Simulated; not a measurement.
# H_i (6-fold void) in BaLiF3 (Pm-3m): charge-transition levels and formation energies

Wanted: the transition levels of a hydrogen interstitial in BaLiF3 (Pm-3m), from a cell of 80 host atoms with 1 H put in.

Main program and level: unnamed code; place-levels on PBEsol runs: charge-transition levels and formation energies with image-charge correction and potential alignment at the atomic sites.

### Step 1. Starting point

The cell holds 81 atoms: 16 Ba, 16 Li, 48 F and 1 H. Its edges and angles: a = 11.197 Å, b = 11.197 Å, c = 11.197 Å, α = 60.0°, β = 60.0°, γ = 60.0°. It derives from BaLiF3 (space group Pm-3m). Nearest the centre at fractional (0.625, 0.375, 0.625): H81 at 0.00 Å, F58 at 1.98 Å, F55 at 1.98 Å, Ba52 at 1.98 Å, F76 at 1.98 Å, F77 at 1.98 Å, Ba71 at 1.98 Å, Li53 at 2.80 Å.

Coordinates:

```xyz
81
Lattice="0.0000 7.9172 7.9172 7.9172 0.0000 7.9172 7.9172 7.9172 0.0000" Properties=species:S:1:pos:R:3 pbc="T T T"
Ba    0.0000    0.0000    0.0000
Ba    3.9586    3.9586    3.9586
Li    1.9793    1.9793    1.9793
Li    5.9379    5.9379    5.9379
F     3.9586    1.9793    1.9793
F     0.0000    1.9793    1.9793
F     1.9793    1.9793    0.0000
F     1.9793    1.9793    3.9586
F     1.9793    0.0000    1.9793
F     1.9793    3.9586    1.9793
Ba    3.9586    3.9586    0.0000
Ba    7.9172    7.9172    3.9586
Li    5.9379    5.9379    1.9793
Li    9.8965    9.8965    5.9379
F     7.9172    5.9379    1.9793
F     3.9586    5.9379    1.9793
F     5.9379    5.9379    0.0000
F     5.9379    5.9379    3.9586
F     5.9379    3.9586    1.9793
F     5.9379    7.9172    1.9793
Ba    3.9586    0.0000    3.9586
Ba    7.9172    3.9586    7.9172
Li    5.9379    1.9793    5.9379
Li    9.8965    5.9379    9.8965
F     7.9172    1.9793    5.9379
F     3.9586    1.9793    5.9379
F     5.9379    1.9793    3.9586
F     5.9379    1.9793    7.9172
F     5.9379    0.0000    5.9379
F     5.9379    3.9586    5.9379
Ba    7.9172    3.9586    3.9586
Ba   11.8758    7.9172    7.9172
Li    9.8965    5.9379    5.9379
Li   13.8551    9.8965    9.8965
F    11.8758    5.9379    5.9379
F     7.9172    5.9379    5.9379
F     9.8965    5.9379    3.9586
F     9.8965    5.9379    7.9172
F     9.8965    3.9586    5.9379
F     9.8965    7.9172    5.9379
Ba    0.0000    3.9586    3.9586
Ba    3.9586    7.9172    7.9172
Li    1.9793    5.9379    5.9379
Li    5.9379    9.8965    9.8965
F     3.9586    5.9379    5.9379
F     0.0000    5.9379    5.9379
F     1.9793    5.9379    3.9586
F     1.9793    5.9379    7.9172
F     1.9793    3.9586    5.9379
F     1.9793    7.9172    5.9379
Ba    3.9586    7.9172    3.9586
Ba    7.9172   11.8758    7.9172
Li    5.9379    9.8965    5.9379
Li    9.8965   13.8551    9.8965
F     7.9172    9.8965    5.9379
F     3.9586    9.8965    5.9379
F     5.9379    9.8965    3.9586
F     5.9379    9.8965    7.9172
F     5.9379    7.9172    5.9379
F     5.9379   11.8758    5.9379
Ba    3.9586    3.9586    7.9172
Ba    7.9172    7.9172   11.8758
Li    5.9379    5.9379    9.8965
Li    9.8965    9.8965   13.8551
F     7.9172    5.9379    9.8965
F     3.9586    5.9379    9.8965
F     5.9379    5.9379    7.9172
F     5.9379    5.9379   11.8758
F     5.9379    3.9586    9.8965
F     5.9379    7.9172    9.8965
Ba    7.9172    7.9172    7.9172
Ba   11.8758   11.8758   11.8758
Li    9.8965    9.8965    9.8965
Li   13.8551   13.8551   13.8551
F    11.8758    9.8965    9.8965
F     7.9172    9.8965    9.8965
F     9.8965    9.8965    7.9172
F     9.8965    9.8965   11.8758
F     9.8965    7.9172    9.8965
F     9.8965   11.8758    9.8965
H     7.9172    9.8965    7.9172
```

The host's dielectric constants go in as inputs: 2.69 for the electrons alone, 15.66 with the ions, computed on the host (DFPT, PBEsol).

The cell's shortest repeat is 11.2 Å.

### Step 2. What was run first

A transition level is the Fermi level at which two charge states cost the same, so each charge needs its own total energy, at its own relaxed structure.

Each atom starts 0.05 Å or so off its site in a random direction: a symmetric start keeps its symmetry, and would miss off-centre moves and Jahn–Teller distortions. Forces are taken at the zone centre alone. The cell holds 1 electron more than the neutral one, with a uniform background that keeps it neutral on the whole.

One of the inputs; charge, spin and start change from state to state.

qm1.relax/input.yaml

```yaml
crystal:
  lattice:
    - [0.0, 3.95861044, 3.95861044]
    - [3.95861044, 0.0, 3.95861044]
    - [3.95861044, 3.95861044, 0.0]
  atoms:
    - { symbol: Ba, position: [0.0, 0.0, 0.0] }
    - { symbol: Ba, position: [0.5, 0.5, 0.5] }
    - { symbol: Li, position: [0.25, 0.25, 0.25] }
    - { symbol: Li, position: [0.75, 0.75, 0.75] }
    - { symbol: F, position: [0.0, 0.5, 0.5] }
    - { symbol: F, position: [0.5, 0.0, 0.0] }
    - { symbol: F, position: [0.0, 0.0, 0.5] }
    - { symbol: F, position: [0.5, 0.5, 0.0] }
    - { symbol: F, position: [0.0, 0.5, 0.0] }
    - { symbol: F, position: [0.5, 0.0, 0.5] }
  supercell: [2, 2, 2]
  defects: [{ interstitial: { symbol: H, position: [0.625, 0.375, 0.625] } }]
total_charge: -1
basis:
  ecutwfc: 420
  xc_grid: 2
hamiltonian:
  xc: pbesol
kpoints:
  mp_grid: { grid: [1, 1, 1] }
scf:
  occupations: { method: fixed }
  max_iter: 60
output:
  forces: true
  charged_corrections: { epsilon: 2.69, static_epsilon: 15.66 }
relax:
  f_tol: 0.02
  max_steps: 80
  random_displacement: { amplitude: 0.05, seed: 525 }
checkpoint:
  write: "../qm1.relax.run"
  compress: false
  write_wavefunctions: true
  write_every: 100000
```

The run is started by

```
$ dft run input.yaml --threads 4 --pin off --max-ram 6594MiB --backend cpu --events-out ev --progress --plain --runs-dir out
```

Defect states can disperse in a cell of this size, so the energy is taken again at a 2×2×2 shifted mesh, on the relaxed structure.

The run of this state that the levels use, under PBEsol:

qm1.point/input.yaml

```yaml
crystal:
  checkpoint: "../qm1.relax.run"
  host: checkpoint
total_charge: -1
basis:
  ecutwfc: 420
  xc_grid: 2
hamiltonian:
  xc: pbesol
kpoints:
  mp_grid: { grid: [2, 2, 2], shift: [0.5, 0.5, 0.5] }
scf:
  occupations: { method: fermi_dirac, width: 0.01 }
  max_iter: 60
output:
  forces: true
  eigenvalues: true
  charged_corrections:
    epsilon: 2.69
    static_epsilon: 15.66
    defect_position: [0.625, 0.375, 0.625]
  eigenstates: { localisation: true }
  populations: true
  band_densities: [{ bands: [v1, v1] }, { bands: [c1, c1] }]
  write_density: true
  write_potential: true
  volumetric_format: npy
  elf: true
checkpoint:
  read: "../qm1.relax.run"
  write: "../qm1.point.run"
  compress: false
  write_wavefunctions: false
  write_every: 100000
```

Relaxations under PBEsol at the zone centre alone; times on 4 threads of Intel Xeon Platinum 8488C (Sapphire Rapids), shared host:

| charge | moment (μB) | occupations | outcome | steps | largest displacement against the far atoms (Å) | time |
| --- | --- | --- | --- | --- | --- | --- |
| −1 | 0 | fixed | converged | 11 | 0.68 | 48 s |
| 0 | 1 | fixed | converged | 10 | 0.80 | 96 s |
| +1 | 0 | fixed | converged | 11 | 1.33 | 51 s |

Single points under PBEsol at a 2×2×2 shifted mesh; times on 4 threads of Intel Xeon Platinum 8488C (Sapphire Rapids), shared host:

| charge | moment (μB) | occupations | outcome | time |
| --- | --- | --- | --- | --- |
| −1 | 0 | fermi-dirac | converged | 65 s |
| 0 | 1 | fermi-dirac | converged | 2.5 min |
| +1 | 0 | fermi-dirac | converged | 63 s |

Distances (Å) from H81 to the nearest atoms after relaxation with PBEsol:

| charge | moment (μB) | 1. | 2. | 3. | 4. | 5. | 6. |
| --- | --- | --- | --- | --- | --- | --- | --- |
| −1 | 0 | Li 1.99 | F 2.13 | Ba 2.21 | Ba 2.21 | F 2.24 | F 2.48 |
| 0 | 1 | F 1.56 | F 2.16 | F 2.26 | Li 2.28 | Ba 2.32 | Ba 2.32 |
| +1 | 0 | F 1.14 | F 1.14 | Li 1.83 | F 2.46 | F 2.46 | Ba 2.62 |

### Step 3. Placing the levels, PBEsol

A charged cell interacts with its images and the background, and its potential has another zero than the host's. place-levels removes the first by a point-charge model, screened by the static dielectric constant since the ions have relaxed around the charge, and the second by comparing potentials at atoms far from the defect.

The host is a run of the defect-free crystal in the same cutoffs, grids and k-points, so that basis and sampling errors cancel in part in the differences. Chemical potentials are energies per atom of H (H2 molecule), run with the same functional and cutoff.

levels.point.yaml

```yaml
host:
  run: host.point.run
states: [qm1.point.run, q0_M1.point.run, qp1.point.run]
geometry_from:
  qm1.point.run: qm1.relax.run
  q0_M1.point.run: q0_M1.relax.run
  qp1.point.run: qp1.relax.run
chemical_potentials:
  H:
    energy: -15.609288
    dataset: "<sha256 of the dataset>"
```

The run is started by

```
$ dft place-levels levels.point.yaml -- --threads 4 --pin off --max-ram 6594MiB
```

Numbers of over 12 decimals in the logs are rounded to 6 here.

The program printed:

```text
[... repeated set-up lines and file paths are left out, and long positions are rounded to six places ...]
(+1/0) 5.716 eV above the valence edge, 0.901 eV under the conduction edge; not on the lower envelope
(0/-1) 4.280 eV above the valence edge, 2.337 eV under the conduction edge; not on the lower envelope
(+1/-1) 4.998 eV above the valence edge, 1.619 eV under the conduction edge: charges between them are lowest nowhere
formation energy of charge +1: -2.462 eV with the Fermi level at the valence edge
formation energy of charge 0: +3.255 eV with the Fermi level at the valence edge
formation energy of charge -1: +7.535 eV with the Fermi level at the valence edge
  edges by pbesol of host.levels_from (<dir>), its mesh sampled to repeats of 22.39 Å (the valence edge +0.014 eV and the conduction edge -0.190 eV from those of the host's own run), gap 6.617 eV; the host is sampled to repeats of 22.39 Å
  the defect's cells are sampled to repeats of 22.39 Å, like sampling
  charge +1: -135641.8117 eV with its correction of +0.160 eV, at epsilon 15.66, aligned at sites: +0.0269 eV, mean over 30 atomic sites at or beyond 5.60 Å from the defect at [0.6250, 0.3750, 0.6250], with +0.000000 for the charge's moments and without [...]
  charge 0: +0.000 eV for its dipole among its images, +0.023 omitted
  charge -1: -135621.7192 eV with its correction of +0.175 eV, at epsilon 15.66, aligned at sites: -0.0420 eV, mean over 30 atomic sites at or beyond 5.60 Å from the defect at [0.6250, 0.3750, 0.6250], with -0.004987 for the charge's moments and without [...]
  of states[2] (qp1.point.run): how wide its charge is, is not read beside other atoms or cores, and a band state would take no correction. [...]
  of states[0] (qm1.point.run): how wide its charge is, is not read beside other atoms or cores, and a band state would take no correction. [...]
Finding the band edges on the unit cell
Warning: crystal.symmetry: narrowed to the stabiliser of the k-point mesh — unitary ops 96 → 24; [...]
scf.lower_state_search is light: the run mostly follows only what its SCF or, in some runs, a test of equal spin channels shows. [...]
Engine: dft, x86_64-unknown-linux-gnu
Pseudopotentials: kind: paw
Pseudopotential: Ba, paw, valence charge 10, recommended cutoff 420 eV (normal), Ba.paw, content sha256 <sha256 of the dataset>
Pseudopotential: Li, paw, valence charge 3, recommended cutoff 420 eV (normal), Li.paw, content sha256 <sha256 of the dataset>
Pseudopotential: F, paw, valence charge 7, recommended cutoff 420 eV (normal), F.paw, content sha256 <sha256 of the dataset>
Functional definition: PBEsol
  name "PBEsol"
  cite "Perdew et al., Phys. Rev. Lett. 100, 136406 (2008) doi:10.1103/PhysRevLett.100.136406"
  cite "Perdew, Burke & Ernzerhof, Phys. Rev. Lett. 77, 3865 (1996) doi:10.1103/PhysRevLett.77.3865"
  parent pbesol
  exchange = pbesol_x
  correlation = pbesol_c
Crystal: 10 atoms, lattice volume = 124.068 Å³
Basis set: ecut = 420 eV, 2421 PW (Γ), exchange–correlation on 80×80×80 points (8 copies of the dense FFT grid, shifted against one another)
Bands: 44, of which v1, the nominal top of the filled ones, is band 34 counted from 1 (33 counted from 0)
Symmetry: 24 space group operations
k-points: 10 of 64
Non-local potential: Ba, projectors of the file, l = 0: 3, l = 1: 2, l = 2: 2, l = 3: 2
Non-local potential: Li, projectors of the file, l = 0: 3, l = 1: 2, l = 2: 1
Non-local potential: F, projectors of the file, l = 0: 2, l = 1: 2, l = 2: 1
PAW form: soft (Blöchl's): semilocal exchange-correlation on the pseudo side does not see the compensation charge
PAW frozen core: Ba, regenerated for the run's functional, and the local potential with it (the file was generated under x = pbe(κ = 0.804, μ = 0.219515), c = pbe(β = 0.066725))
PAW frozen core: F, regenerated for the run's functional, and the local potential with it (the file was generated under x = pbe(κ = 0.804, μ = 0.219515), c = pbe(β = 0.066725))
PAW one-centre angular grid: Ba, 194 points (default); XC on 64 Gauss nodes
PAW one-centre angular grid: Li, 110 points (default); XC on 64 Gauss nodes
PAW one-centre angular grid: F, 110 points (default); XC on 64 Gauss nodes
Initial density: superposition of atomic densities (neutral atoms: chi_scale 0, normalization atom), corrected by the library's trained network
Initial wavefunctions: pseudopotential atomic-orbital guess
Functional: x = pbesol(κ = 0.804, μ = 0.123457), c = pbesol(β = 0.046)
SCF iter   1: F=—  HF=-16952.390241 eV  |F-HF|=—  |Δ(HF+E_count)|=         —  Δρ=1.48e-2  dr2=1.71e-1  ethr=1.77e-3  ⟨swp⟩=8.1  Hψ=2222  notcnv=0  defer=2
all-band conjugate gradients solve this SCF's bands
preconditioner: auto → Resta (q_TF=auto, 2.468 Å⁻¹)  ε∞=3.5  [insulator: Δε(μ)=6.596 eV  Ē_g=16.765 eV  σ=0.010 eV  W_gap=1.00  n_scr=26 (ndim 8)  ℏωp=26.7 eV  f_vac=0.000  D(μ)=0.00/eV (n_scr^D=0)  ε∞_Penn≈3.5]
SCF iter   2: F=—  HF=-16952.336635 eV  |F-HF|=—  |Δ(HF+E_count)|=   5.36e-2  Δρ=2.47e-3  dr2=2.58e-3  ethr=2.51e-4  ⟨swp⟩=2.6  Hψ=884  notcnv=0  defer=40
SCF iter   3: F=—  HF=-16952.336377 eV  |F-HF|=—  |Δ(HF+E_count)|=   2.59e-4  Δρ=1.01e-3  dr2=8.25e-4  ethr=3.79e-6  ⟨swp⟩=2.0  Hψ=800  notcnv=0  defer=40
SCF iter   4: F=—  HF=-16952.336519 eV  |F-HF|=—  |Δ(HF+E_count)|=   1.42e-4  Δρ=2.43e-4  dr2=4.26e-5  ethr=1.21e-6  ⟨swp⟩=2.0  Hψ=791  notcnv=0  defer=40
SCF iter   5: F=—  HF=-16952.336583 eV  |F-HF|=—  |Δ(HF+E_count)|=   6.38e-5  Δρ=2.78e-5  dr2=8.72e-7  ethr=6.27e-8  ⟨swp⟩=2.2  Hψ=619  notcnv=0  defer=40
SCF iter   6: F=-16952.336584 eV  HF=-16952.336584 eV  |F-HF|=9.40e-9  |Δ(HF+E_count)|=   1.16e-6  Δρ=2.98e-6  dr2=1.18e-8  ethr=1.47e-10  ⟨swp⟩=9.6  Hψ=1911  notcnv=0
SCF 1 converged in 6 iterations: F = -16952.336584 eV  dr2 = 1.18e-8
  greatest PAW one-centre occupation: 1.000 electrons in one spin orbital (limit 2), on the Li atom at site 3 (counted from 0), in its partial waves of l = 0
NSCF: frozen V_eff on 32 k-points
NSCF: frozen V_eff on 32 k-points
[...]
SCF converged after 6 iterations
Free energy (F): -16952.336584 eV
Harris-Foulkes:  -16952.336584 eV  (|F-HF|=9.40e-9)
Internal energy: -16952.336584 eV  (E = F + TS)
E sigma→0 (E₀):  -16952.336584 eV
Fermi energy:    8.445912 eV
--- Per-component energies (eV) ---
  E_band       = -283.508206
  E_kinetic    = 1626.635198
  E_local      = -3771.037372  (includes V_loc(G=0)·N_el)
  E_nonlocal   = 492.966741
  E_hartree    = 1388.255289
  E_xc         = -833.737477
  E_vxc        = -916.473207  (∫ρ·V_xc dr)
  E_paw        = -11481.935593  (= ΣΔE_a)
  E_vpaw       = -492.121690  (= ΣTr[D̂ρ^β])
  E_aug_tail   = 0.012333  (compensation charges beyond the density's cutoff)
  E_ewald      = -4374.053224
  E_core_change = 0.557522  (= ΣΔE_core)
  E_smearing   = -0.000000  (= −TS)
  E_closure    = 0.000000  (closes the sum)
  Σ components = -16952.336584   (vs F -16952.336584, Δ=0.00e0)
  [band-id]    e_kinetic+e_local+e_nonlocal+2·e_hartree+e_vxc+e_vpaw+e_augmentation_tail = -283.507420   (vs E_band -283.508206, Δ=7.86e-4)
--- Band table (eV; the first three rows and the last of 10) ---
  k-point 0: bands = ["-34.9815", "-34.9769", "-18.3408", "-17.9860", [... 36 left out ...] "15.0895", "15.0895", "15.1319", "16.5872"]
  k-point 1: bands = ["-34.9806", "-34.9778", "-18.2510", "-18.0316", [... 36 left out ...] "15.1648", "15.3402", "15.4234", "15.7119"]
  [... further k-points left out ...]
  band table: 44 of 44 bands, residual norms ≤ 1.0e-3 eV; checked for missing levels (by up to 5 random probe vectors, on a GPU possibly others besides, in at most 1 round, or by a solve in the whole basis): settled at every k-point
Analysis tables were printed to stdout; those that stand in <dir> are files there too
```

Elapsed: 6.9 s, on 4 threads of Intel Xeon Platinum 8488C (Sapphire Rapids), shared host.

Reading the cycles: dr2 is the Hartree energy of the density residual (eV), the measure of convergence; HF is the Harris–Foulkes estimate of the energy, which meets the free energy F at convergence.

(Part 1 of 2 ends here.)

[Logs are printed without paths, hosts, clocks, repeated set-up lines and the standing remarks that a program may print on its own settings, such as how far it seeks lower states.]

[Hosts, paths, dates, database ids (printed as entryN), source tags and the programs' standing remarks are cut or masked in the printed files.]

[Where a table of states has a column of steps, it counts the stored structures, which are thinned; the runs took as many ionic steps or more.]

[A defect's name tells the site on which it was built; relaxed atoms can leave that site.]

[For some hosts the program warned that the k-mesh of the response run may be too coarse for force constants and the static dielectric constant; such warnings are not shown here.]
